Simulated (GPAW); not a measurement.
YPO4 (I4_1/amd), treated twice.

The database entry behind the starting cell differs from later determinations by our own check (impure mineral, about 0.2 % long), so it need not match the best structure at ambient conditions.

Symmetry: I4_1/amd, No. 141, tetragonal system. The conventional cell has a = 6.895 Å, b = 6.895 Å, c = 6.028 Å, α = 90.00°, β = 90.00°, γ = 90.00°. Y has 8 O at 2.31 to 2.38 Å nearest. Nearest to P lie 4 O at 1.54 Å. Nearest to O lie 1 P at 1.54 Å and 2 Y at 2.31 to 2.38 Å. Farther neighbours and most contacts between anions are not listed.

```
Y P O
1.0
    -3.44735    3.44735    3.01380
     3.44735   -3.44735    3.01380
     3.44735    3.44735   -3.01380
Y P O
2 2 8
Direct
  0.75000 0.25000 0.50000
  0.00000 0.00000 0.00000
  0.50000 0.50000 0.00000
  0.25000 0.75000 0.50000
  0.16610 0.34080 0.82530
  0.09080 0.76550 0.67470
  0.51550 0.34080 0.17470
  0.09080 0.41610 0.32530
  0.58390 0.90920 0.67470
  0.65920 0.83390 0.17470
  0.23450 0.90920 0.32530
  0.65920 0.48450 0.82530
```

The cell and positions come from the Crystallography Open Database and are kept as given unless a step says otherwise.

The first (GPAW, G0W0 on LDA, PAW, 4×4×4 mesh, 170 bands, screening to 65 eV, Godby-Needs plasmon pole) moved the gap on the mesh from 5.83 eV to 8.44 eV.

What gap does the second give (GPAW, G0W0 on LDA, PAW, 4×4×4 mesh, 170 bands, screening to 65 eV, full frequency, Hilbert transform)?

8.42 eV, that is −0.03 eV from the first. These two treatments agree here; that need not hold for other pole counts or grids.

These stock PAW sets were not made for GW.

In the G0W0 run levels were corrected at 2 k points alone, so a gap called «on the mesh» is the least over those, and an edge elsewhere would be missed.

Measured cost of this study's runs, whether or not they are used above (GPAW, LDA, YPO4, 12 atoms, k-mesh 4×4×4, cutoff 600 eV), all on 4 MPI ranks of Arm Neoverse V1, shared host:

| run | bands | screening cutoff | frequencies | wall time |
| --- | --- | --- | --- | --- |
| states at fixed density | 180 | – | – | 2.8 min |
| G0W0 | 170 | 65 eV | plasmon pole | 7.6 min |
| G0W0 | 170 | 65 eV | full frequency | 8.9 min |

Each time is that of one step. Some steps read the files of earlier runs, which need not all be listed here.

[Paths, hosts, dates, memory and timing lines, banners, echoed tables and standing remarks are left out of the program output.]

[Logs are printed without paths, hosts, clocks, repeated set-up lines and the standing remarks that a program may print on its own settings, such as how far it seeks lower states.]

[Runs of the session that timed out or met a known fault of the program may be left out.]

[Hosts, paths, dates, database ids (printed as entryN), source tags and the programs' standing remarks are cut or masked in the printed files.]
